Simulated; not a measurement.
# Bands by layer and vacuum level of bilayer T-CdI2

Aim: the bands that angle-resolved photoemission would see on bilayer T-CdI2, and the vacuum level.

Main program and level: unnamed code; DFT, PBE, plane-wave PAW, default files, scalar-relativistic, in the first sound run; inputs show where later runs differ.

**1. The structure**

It takes space group P-3m1 (No. 164, trigonal). Conventional cell: a = 4.244 Å, b = 4.244 Å, c = 6.859 Å, α = 90.00°, β = 90.00°, γ = 120.00°. Nearest to I lie 3 Cd at 2.99 Å. Nearest to Cd lie 6 I at 2.99 Å. Farther neighbours and most contacts between anions are not listed.

**2. The crystal that the slab is cut from**

The crystal itself, as given and without relaxation, is the reference for what the surface changes.

Input file input.yaml:

```yaml
crystal:
  lattice:
    - [4.244, 0.0, 0.0]
    - [-2.122, 3.6754118137, 0.0]
    - [0.0, 0.0, 6.859]
  atoms:
    - { symbol: I, position: [0.6666666667, 0.3333333333, 0.7508] }
    - { symbol: I, position: [0.3333333333, 0.6666666667, 0.2492] }
    - { symbol: Cd, position: [0.0, 0.0, 0.0] }
kpoints:
  mp_grid: { grid: [6, 6, 4] }
scf:
  occupations: { method: fermi_dirac, width: 0.02 }
  n_extra_bands: 12
hamiltonian:
  xc: pbe
  pseudopotentials: { kind: paw }
output:
  forces: true
  stress: true
  efg: { contact_densities: true }
  dos:
    projected: true
    de: 0.05
    e_range: [-30, 12]
    nscf_kmesh: { grid: [12, 12, 6] }
```

Run with:

```sh
$ dft run input.yaml --threads 4 --pin off --max-ram 12288MiB --backend cpu --events-out ev --progress --plain --runs-dir out
```

Numbers of over 12 decimals in the logs are rounded to 6 here.

Output:

```text
scf.n_extra_bands = 12 over 27 filled bands (N_el = 54.0): the run solves 39 bands
Cd, I: output.efg is read without spin–orbit coupling, which moves field gradients at and beside such atoms by some per cent and up to a factor of two; PAW files take it under magnetization.noncollinear and magnetization.spin_orbit
Engine: dft, x86_64-unknown-linux-gnu
Pseudopotentials: kind: paw
Pseudopotential: I, paw, valence charge 17, recommended cutoff 420 eV (normal), I.paw
Pseudopotential: Cd, paw, valence charge 20, recommended cutoff 420 eV (normal), Cd.paw
Functional definition: PBE
  parameter kappa = 0.804
  parameter beta = 0.066725
  exchange = pbe_x(kappa = kappa, mu = beta*pi^2/3)
  correlation = pbe_c(beta = beta)
Crystal: 3 atoms, lattice volume = 106.990 Å³
Basis set: ecut = 420 eV, 2081 PW (Γ), exchange–correlation on 60×60×96 points (8 copies of the dense FFT grid, shifted against one another)
Bands: 39, of which v1, the nominal top of the filled ones, is band 27 counted from 1 (26 counted from 0)
Symmetry: 12 space group operations
Space group: P-3m1 (ITA 164), of the structure as read, at distance tolerance 4.7e-5 Å
k-points: 24 of 144
Non-local potential: I, projectors of the file, l = 0: 2, l = 1: 2, l = 2: 2, l = 3: 2
Non-local potential: Cd, projectors of the file, l = 0: 3, l = 1: 2, l = 2: 2, l = 3: 1
PAW form: soft (Blöchl's): semilocal exchange-correlation on the pseudo side does not see the compensation charge
PAW one-centre angular grid: I, 590 points (default); XC on 64 Gauss nodes
PAW one-centre angular grid: Cd, 590 points (default); XC on 64 Gauss nodes
Initial density: superposition of atomic densities (neutral atoms: chi_scale 0, normalization atom), corrected by the library's trained network
Initial wavefunctions: pseudopotential atomic-orbital guess
Functional: x = pbe(κ = 0.804, μ = 0.219515), c = pbe(β = 0.066725)
SCF iter   1: F=—  HF=-23281.987896 eV  |F-HF|=—  |Δ(HF+E_count)|=         —  Δρ=5.90e-4  dr2=3.56e-4  ethr=1.77e-3  ⟨swp⟩=7.8  Hψ=4712  notcnv=0  defer=35
preconditioner: auto → Resta (q_TF=auto, 2.434 Å⁻¹)  ε∞=2.7  [insulator: Δε(μ)=2.397 eV  Ē_g=13.998 eV  σ=0.020 eV  W_gap=1.00  n_scr=22 (ndim 8)  ℏωp=18.3 eV  f_vac=0.132  D(μ)=0.00/eV (n_scr^D=0)  ε∞_Penn≈2.7]
SCF iter   2: F=—  HF=-23281.987986 eV  |F-HF|=—  |Δ(HF+E_count)|=   8.98e-5  Δρ=3.88e-4  dr2=3.50e-4  ethr=6.60e-7  ⟨swp⟩=3.0  Hψ=2104  notcnv=0  defer=111
SCF iter   3: F=—  HF=-23281.988047 eV  |F-HF|=—  |Δ(HF+E_count)|=   6.04e-5  Δρ=1.73e-4  dr2=2.90e-5  ethr=6.48e-7  ⟨swp⟩=2.0  Hψ=940  notcnv=0  defer=111
SCF iter   4: F=—  HF=-23281.988063 eV  |F-HF|=—  |Δ(HF+E_count)|=   1.63e-5  Δρ=6.30e-5  dr2=4.68e-6  ethr=5.36e-8  ⟨swp⟩=2.0  Hψ=1353  notcnv=0  defer=111
SCF iter   5: F=—  HF=-23281.988071 eV  |F-HF|=—  |Δ(HF+E_count)|=   8.46e-6  Δρ=2.87e-5  dr2=1.19e-6  ethr=8.67e-9  ⟨swp⟩=2.4  Hψ=1231  notcnv=0  defer=111
SCF iter   6: F=—  HF=-23281.988073 eV  |F-HF|=—  |Δ(HF+E_count)|=   1.82e-6  Δρ=1.79e-5  dr2=6.77e-7  ethr=2.21e-9  ⟨swp⟩=2.0  Hψ=1089  notcnv=0  defer=111
SCF iter   7: F=—  HF=-23281.988073 eV  |F-HF|=—  |Δ(HF+E_count)|=   9.96e-8  Δρ=9.00e-6  dr2=2.84e-7  ethr=1.25e-9  ⟨swp⟩=2.1  Hψ=919  notcnv=0  defer=111
SCF iter   8: F=-23281.988073 eV  HF=-23281.988073 eV  |F-HF|=1.86e-8  |Δ(HF+E_count)|=   3.26e-8  Δρ=2.59e-6  dr2=2.45e-8  ethr=1.85e-10  ⟨swp⟩=9.7  Hψ=4749  notcnv=0
SCF 1 converged in 8 iterations: F = -23281.988073 eV  dr2 = 2.45e-8
  greatest PAW one-centre occupation: 1.000 electrons in one spin orbital (limit 2), on the Cd atom at site 2 (counted from 0), in its partial waves of l = 0
NSCF: frozen V_eff on 100 k-points
SCF converged after 8 iterations
Free energy (F): -23281.988073 eV
Harris-Foulkes:  -23281.988073 eV  (|F-HF|=1.86e-8)
Internal energy: -23281.988073 eV  (E = F + TS)
E sigma→0 (E₀):  -23281.988073 eV
Fermi energy:    7.441764 eV
--- Per-component energies (eV) ---
  E_band       = -1256.917499
  E_kinetic    = 882.395687
  E_local      = -8376.982474  (includes V_loc(G=0)·N_el)
  E_nonlocal   = -147.311965
  E_hartree    = 4118.677967
  E_xc         = -432.298834
  E_vxc        = -478.048055  (∫ρ·V_xc dr)
  E_paw        = -13716.484858  (= ΣΔE_a)
  E_vpaw       = -1374.326863  (= ΣTr[D̂ρ^β])
  E_aug_tail   = 0.000027  (compensation charges beyond the density's cutoff)
  E_ewald      = -5609.983623
  E_smearing   = -0.000000  (= −TS)
  E_closure    = 0.000000  (closes the sum)
  Σ components = -23281.988073   (vs F -23281.988073, Δ=0.00e0)
--- Forces (eV/Å), atoms counted from 1 ---
  atom   1  I      0.00000000    -0.00000000    -0.12200405
  atom   2  I      0.00000000     0.00000000     0.12200405
  atom   3  Cd    -0.00000000     0.00000000     0.00000000
  max |Σ_I F_I| component: 4.63e-18 eV/Å
--- Stress (GPa, compression-positive) ---
        1.860298       0.000000       0.000000
        0.000000       1.860298       0.000000
        0.000000       0.000000       1.871425
  P = ⅓ Tr σ = 1.8640 GPa (18.640 kbar)
--- PAW observables at the nuclei: V_zz in 10²¹ V/m², potentials from the cell's mean, atoms counted from 1 ---
  atom   1  I  V_zz =    -5.546265   η = 0.0000   by run symmetry: allowed
            electrostatic potential = -8888.134349 V   contact ρ = 1603936.206173 e/Å³
  atom   2  I  V_zz =    -5.546265   η = 0.0000   by run symmetry: allowed
            electrostatic potential = -8888.134349 V   contact ρ = 1603936.206173 e/Å³
  atom   3  Cd V_zz =    +0.108133   η = 0.0000   by run symmetry: allowed
            electrostatic potential = -7703.833264 V   contact ρ = 1035890.745065 e/Å³
--- Band table (eV; the first three rows and the last of 24) ---
  k-point 0: bands = [... 23 lower, 5.9266, 6.0821, 6.0821, 6.1021, 8.7331, 10.7001, 12.5852, 12.5852, ... 8 higher]
  k-point 1: bands = [... 23 lower, 5.8503, 5.8503, 6.1699, 6.1699, 9.3352, 10.7361, 12.4776, 12.4776, ... 8 higher]
  k-point 2: bands = [... 23 lower, 5.8032, 5.8032, 6.2288, 6.2288, 9.8593, 10.7469, 12.3793, 12.3793, ... 8 higher]
  k-point 23: bands = [... 23 lower, 3.5779, 3.9497, 5.9734, 5.9734, 9.7180, 11.7865, 11.7865, 13.3422, ... 8 higher]
```

The job ended after 4.4 s (4 threads of Intel Xeon Platinum 8488C (Sapphire Rapids), shared host; peak memory 0.59 GiB).

The column dr2 measures how far the density is from self-consistency, as an energy; F and HF (Harris–Foulkes) agree once it is small.

This step gave:

- free energy: -23281.9881 eV
- Fermi energy: 7.442 eV
- symmetry operations: 12
- pressure: 1.864 GPa
- gap on the k-mesh: 2.400 eV
- zero of energy: valence-band maximum
- share of occupied states in no projected shell: 0.0093 of the occupied states in the window

The DOS has structure finer than the step of the table below, so its rows give means over 1 eV, whole bins alone (the curve runs from -13.6 to 10.2 eV). Peaks (eV: height): total -11.4: 14.3, -7.4: 45.7, -0.3: 8.44, 6.7: 5.93; I 5p -3.8: 3.43, -1.5: 3.98, -0.3: 8.17; Cd 4d -7.4: 45.0; I 5s -11.4: 13.7; Cd 5s -3.8: 2.09, 3.2: 1.29.

* holds the states left over by the projection beside any projected weight of its own. The DOS by E, zero at the valence-band maximum; means over each step; values in states/eV/cell:

| E (eV) | total | I 5p | Cd 4d | I 5s | Cd 5s | Cd 5p* |
| --- | --- | --- | --- | --- | --- | --- |
| -13 | 0 | 0 | 0 | 0 | 0 | 0 |
| -12 | 1.65 | 0.0145 | 0.0215 | 1.51 | 0.106 | 0.00221 |
| -11 | 2.35 | 0.0114 | 0.0757 | 2.24 | 0.0163 | 0.00420 |
| -10 | 0 | 0 | 0 | 0 | 0 | 0 |
| -9 | 0 | 0 | 0 | 0 | 0 | 0 |
| -8 | 2.27 | 0.0590 | 2.20 | 0.00755 | 8.0e-4 | 0.00208 |
| -7 | 7.73 | 0.106 | 7.53 | 0.0843 | 0.00419 | 0.00438 |
| -6 | 0 | 0 | 0 | 0 | 0 | 0 |
| -5 | 0 | 0 | 0 | 0 | 0 | 0 |
| -4 | 1.50 | 0.913 | 0.0181 | 0.0466 | 0.512 | 0.00882 |
| -3 | 1.52 | 1.28 | 0.0123 | 0.0415 | 0.149 | 0.0351 |
| -2 | 2.72 | 2.58 | 0.0232 | 0.0100 | 0.0203 | 0.0873 |
| -1 | 3.57 | 3.42 | 0.0485 | 0.00872 | 0.0164 | 0.0837 |
| 0 | 2.69 | 2.61 | 0.0618 | 0.00133 | 0.00406 | 0.0203 |
| 1 | 0 | 0 | 0 | 0 | 0 | 0 |
| 2 | 0.0377 | 0.0131 | 4.6e-5 | 4.6e-4 | 0.0209 | 0.00323 |
| 3 | 1.87 | 0.696 | 0.00153 | 0.0350 | 0.954 | 0.179 |
| 4 | 0.0982 | 0.0361 | 7.8e-5 | 0.00425 | 0.0487 | 0.00915 |
| 5 | 1.12 | 0.0305 | 1.3e-4 | 0.00313 | 0.0264 | 1.06 |
| 6 | 2.62 | 0.0665 | 3.8e-4 | 0.00296 | 0.0252 | 2.52 |
| 7 | 3.84 | 0.0961 | 5.8e-4 | 0.00121 | 0.0251 | 3.72 |
| 8 | 1.63 | 0.0125 | 3.3e-4 | 5.0e-4 | 0.0101 | 1.60 |
| 9 | 2.87 | 0.0132 | 6.7e-4 | 5.8e-4 | 0.0176 | 2.84 |

Recipe: projected DOS times atomic cross section and asymmetry factor (linear light, 54.7° from the polarisation), occupied states only, Fermi edge at 20 K, a Lorentzian width of 0.05 eV growing by 0.05 eV per eV of binding energy, and a resolution of 0.3 eV. Curves are cut 10 eV under the photon energy, above any shell that the free atom's threshold puts out of reach, or at the lower edge of the window: 10.4 eV at 21.2 eV, 13.6 eV at 150 eV, 13.6 eV at 1486.7 eV, 13.6 eV at 5950 eV and 13.6 eV at 9251.7 eV. Matrix elements of the solid and inelastic losses aren't modelled, nor non-dipole terms, which matter above 3 keV.

How the area divides among the shells (%):

| shell | 21.2 eV | 150 eV | 1486.7 eV | 5950 eV | 9251.7 eV |
| --- | --- | --- | --- | --- | --- |
| I 5s | 0.0 | 17.6 | 9.9 | 26.7 | 35.2 |
| I 5p | 68.7 | 25.7 | 21.8 | 40.2 | 42.1 |
| Cd 5s | 0.0 | 1.5 | 0.8 | 2.1 | 2.7 |
| Cd 4d | 31.2 | 55.1 | 67.4 | 30.9 | 19.9 |

Cross sections used, in Mb an electron:

| shell | 21.2 eV | 150 eV | 1486.7 eV | 5950 eV | 9251.7 eV |
| --- | --- | --- | --- | --- | --- |
| I 5s | - | 0.030 | 9.6e-4 | 7.1e-5 | 2.8e-5 |
| I 5p | 1.9 | 0.016 | 7.5e-4 | 3.8e-5 | 1.2e-5 |
| Cd 5s | 0.0084 | 0.012 | 3.6e-4 | 2.6e-5 | 1.0e-5 |
| Cd 4d | 0.96 | 0.037 | 0.0026 | 3.2e-5 | 6.4e-6 |

**3. Relaxing the atoms**

System of this step: CdI2. The cell holds 6 atoms: 4 I and 2 Cd. Its edges and angles: a = 4.244 Å, b = 4.244 Å, c = 25.278 Å, α = 90.0°, β = 90.0°, γ = 120.0°. It derives from CdI2. How the cell was made: sheets cut from a layered crystal; 2 sheets. Regions: L1, 1 atom (1 I); L2, 1 atom (1 Cd); L3, 1 atom (1 I); rest, 3 atoms (2 I and 1 Cd). Vacuum lies along c.

Levels and vacuum steps follow bond lengths, so the atoms are relaxed first. A dispersion term is on, which sets the spacing of the sheets.

Input file input.yaml:

```yaml
crystal:
  lattice:
    - [4.244, 0.0, 0.0]
    - [-2.122, 3.675411814, 0.0]
    - [0.0, 0.0, 25.2775256]
  atoms:
    - { symbol: I, position: [0.333333333, 0.666666667, 0.703293743] }
    - { symbol: Cd, position: [0.0, 0.0, 0.635673881] }
    - { symbol: I, position: [0.666666667, 0.333333333, 0.568054019] }
    - { symbol: I, position: [0.333333333, 0.666666667, 0.431945981] }
    - { symbol: Cd, position: [0.0, 0.0, 0.364326119] }
    - { symbol: I, position: [0.666666667, 0.333333333, 0.296706257] }
kpoints:
  mp_grid: { grid: [6, 6, 1] }
scf:
  occupations: { method: fermi_dirac, width: 0.02 }
  n_extra_bands: 8
hamiltonian:
  xc: pbe
  pseudopotentials: { kind: paw }
  dispersion: d3bj
output:
  forces: true
  write_potential: true
  volumetric_format: []
relax:
  f_tol: 0.03
  max_steps: 45
```

Output:

```text
[...]
Crystal: 6 atoms, lattice volume = 394.290 Å³
Basis set: ecut = 420 eV, 7675 PW (Γ), exchange–correlation on 60×60×360 points (8 copies of the dense FFT grid, shifted against one another)
Bands: 62, of which v1, the nominal top of the filled ones, is band 54 counted from 1 (53 counted from 0)
Symmetry: 12 space group operations
[...]
k-points: 7 of 36
[...]
SCF iter   1: F=—  HF=-46565.744901 eV  |F-HF|=—  |Δ(HF+E_count)|=         —  Δρ=5.79e-4  dr2=1.19e-3  ethr=1.77e-3  ⟨swp⟩=15.6  Hψ=2234  notcnv=0
[...]
SCF iter   6: F=-46565.747127 eV  HF=-46565.747127 eV  |F-HF|=4.34e-7  |Δ(HF+E_count)|=   4.02e-7  Δρ=1.05e-5  dr2=1.01e-6  ethr=8.97e-9  ⟨swp⟩=9.0  Hψ=3047  notcnv=0
SCF 1 converged in 6 iterations: F = -46565.747127 eV  dr2 = 1.01e-6
[...]
relax step   1: F+E_penalty+E_count = -46565.74712675 eV  Δ(F+E_penalty+E_count) = +0.000e0 eV  max|allowed force component| = 1.312e-1 eV/Å  Δτ_max = 0.0000 Å  (6 SCF iters, dr2 threshold 2.25e-5 eV, accepted)
[...]
iter 1 solved again at ethr=1.28e-5 eV; its pass at ethr=3.10e-3 eV (dr2=1.38e-2 eV) is discarded
[...]
SCF iter   6: F=-46565.745344 eV  HF=-46565.745344 eV  |F-HF|=8.90e-8  |Δ(HF+E_count)|=   1.51e-6  Δρ=5.95e-6  dr2=1.86e-7  ethr=9.96e-10  ⟨swp⟩=11.0  Hψ=3134  notcnv=0
SCF 2 converged in 6 iterations: F = -46565.745344 eV  dr2 = 1.86e-7
relax step   2: F+E_penalty+E_count = -46565.74534426 eV  Δ(F+E_penalty+E_count) = +1.782e-3 eV  max|allowed force component| = 1.577e-1 eV/Å  Δτ_max = 0.1072 Å  (6 SCF iters, dr2 threshold 1.08e-6 eV, rejected (line search))
SCF iter   1: F=—  HF=-46565.753365 eV  |F-HF|=—  |Δ(HF+E_count)|=         —  Δρ=2.01e-3  dr2=8.65e-3  ethr=8.57e-5  ⟨swp⟩=6.4  Hψ=1257  notcnv=0  defer=24
[...]
SCF iter   7: F=-46565.753560 eV  HF=-46565.753560 eV  |F-HF|=1.03e-8  |Δ(HF+E_count)|=   3.76e-8  Δρ=1.49e-6  dr2=7.01e-9  ethr=9.26e-11  ⟨swp⟩=9.3  Hψ=2635  notcnv=0
SCF 3 converged in 7 iterations: F = -46565.753560 eV  dr2 = 7.01e-9
relax step   3: F+E_penalty+E_count = -46565.75355974 eV  Δ(F+E_penalty+E_count) = -6.433e-3 eV  max|allowed force component| = 5.487e-3 eV/Å  Δτ_max = 0.0294 Å  (7 SCF iters, accepted)
NSCF: frozen V_eff on 7 k-points
the band table was solved once a step of the walk had ended and its energy, with any forces and stress, was formed, with the checks that follow a solve (2344 applications of the Hamiltonian). They found nothing against the state; the energy, forces and stress were not computed again (output.eigenvalues in the input reference)
WARN: The output density's exchange-correlation potential varies sharply where the density is thin. Do not read a vacuum level from v_tot or v_xc, or from such a field of the output density. On a cell that repeats whose density bears no net charge and no dipole along the vacuum's axis use v_es (v_loc + v_h of the components); under efield.dipole_correction with no amplitude use v_es + v_field, which holds any externa [...]
SCF converged after 7 iterations
Free energy (F): -46565.753560 eV
[...]
Internal energy: -46565.753560 eV  (E = F + TS)
E sigma→0 (E₀):  -46565.753560 eV
Fermi energy:    1.701324 eV
[...]
--- Forces (eV/Å), atoms counted from 1 ---
  atom   1  I     -0.00000000     0.00000000    -0.00548735
  atom   2  Cd    -0.00000000    -0.00000000    -0.00419262
  atom   3  I     -0.00000000    -0.00000000     0.00399163
  atom   4  I     -0.00000000     0.00000000    -0.00399163
  atom   5  Cd     0.00000000     0.00000000     0.00419262
  atom   6  I     -0.00000000    -0.00000000     0.00548735
  max |Σ_I F_I| component: 1.16e-17 eV/Å
--- Band table (eV; the first three rows and the last of 7) ---
  k-point 0: bands = [... 50 lower, 0.4414, 0.4414, 0.5102, 0.5102, 3.1806, 3.7600, 5.0388, 5.0468, ... 4 higher]
  k-point 1: bands = [... 50 lower, -0.0885, 0.1934, 0.3977, 0.5038, 3.7786, 3.9530, 5.6418, 5.7756, ... 4 higher]
  k-point 2: bands = [... 50 lower, -0.1876, 0.1459, 0.2460, 0.3961, 3.2186, 3.5023, 5.6071, 5.7491, ... 4 higher]
  k-point 6: bands = [... 50 lower, -0.3578, -0.3578, 0.0659, 0.0659, 3.3418, 3.7416, 6.2707, 6.2707, ... 4 higher]
--- Relaxed structure (3 steps of the walk, 2 accepted, 0 SCFs on fresh bases) ---
  F+E_penalty+E_count = -46565.75355974 eV   max|allowed force component| = 5.487e-3 eV/Å
  atoms:
    - { symbol: I, position: [0.333333, 0.666667, 0.704457] }
    - { symbol: Cd, position: [0, 0, 0.635729] }
    - { symbol: I, position: [0.666667, 0.333333, 0.567174] }
    - { symbol: I, position: [0.333333, 0.666667, 0.432826] }
    - { symbol: Cd, position: [0, 0, 0.364271] }
    - { symbol: I, position: [0.666667, 0.333333, 0.295543] }
```

Wall time 5.8 s (4 threads); peak memory 0.97 GiB.

Step by step:

| step | energy less that of the first step (eV) | largest force component (eV/Å) |
| --- | --- | --- |
| 1 | 0.0000 | 0.1312 |
| 2 | 0.0018 | 0.1577 |
| 3 | -0.0064 | 0.0055 |

Relaxation step 2 was tried and not accepted.

The run keeps the 12 symmetry operations that it works with, so distortions that break them were not tested.

The atoms that moved most (Å):

| atom | dx | dy | dz | length |
| --- | --- | --- | --- | --- |
| I1 | 0.000 | 0.000 | 0.029 | 0.029 |
| I6 | 0.000 | 0.000 | -0.029 | 0.029 |
| I3 | 0.000 | 0.000 | -0.022 | 0.022 |
| I4 | 0.000 | 0.000 | 0.022 | 0.022 |

The relaxed structure:

```xyz
6
Lattice="4.2440 0.0000 0.0000 -2.1220 3.6754 0.0000 0.0000 0.0000 25.2775" Properties=species:S:1:pos:R:3
I     0.0000    2.4503   17.8069
Cd    0.0000    0.0000   16.0696
I     2.1220    1.2251   14.3368
I     0.0000    2.4503   10.9408
Cd    0.0000    0.0000    9.2079
I     2.1220    1.2251    7.4706
```

This step gave:

```
free energy                                                         : -46565.7536 eV
Fermi energy                                                        : 1.701 eV
gap on the k-mesh                                                   : 2.367 eV
ionisation potential, upper face                                    : 6.263 eV
upper vacuum level less the lowest empty level (Kohn–Sham affinity) : 3.896 eV
ionisation potential, lower face                                    : 6.263 eV
```

The relaxation ends 1.1 meV an atom lower, with a largest force component of 0.0055 eV/Å.

(Continued in part 2 of 3.)

[Logs are printed without paths, hosts, clocks, repeated set-up lines and the standing remarks that a program may print on its own settings, such as how far it seeks lower states.]

[Hosts, paths, dates, database ids (printed as entryN), source tags and the programs' standing remarks are cut or masked in the printed files.]

[Maps of the electrostatic potential energy from the program leave out the sawtooth potential of an applied field or a dipole correction, so their vacuum need not be flat; work functions include it.]
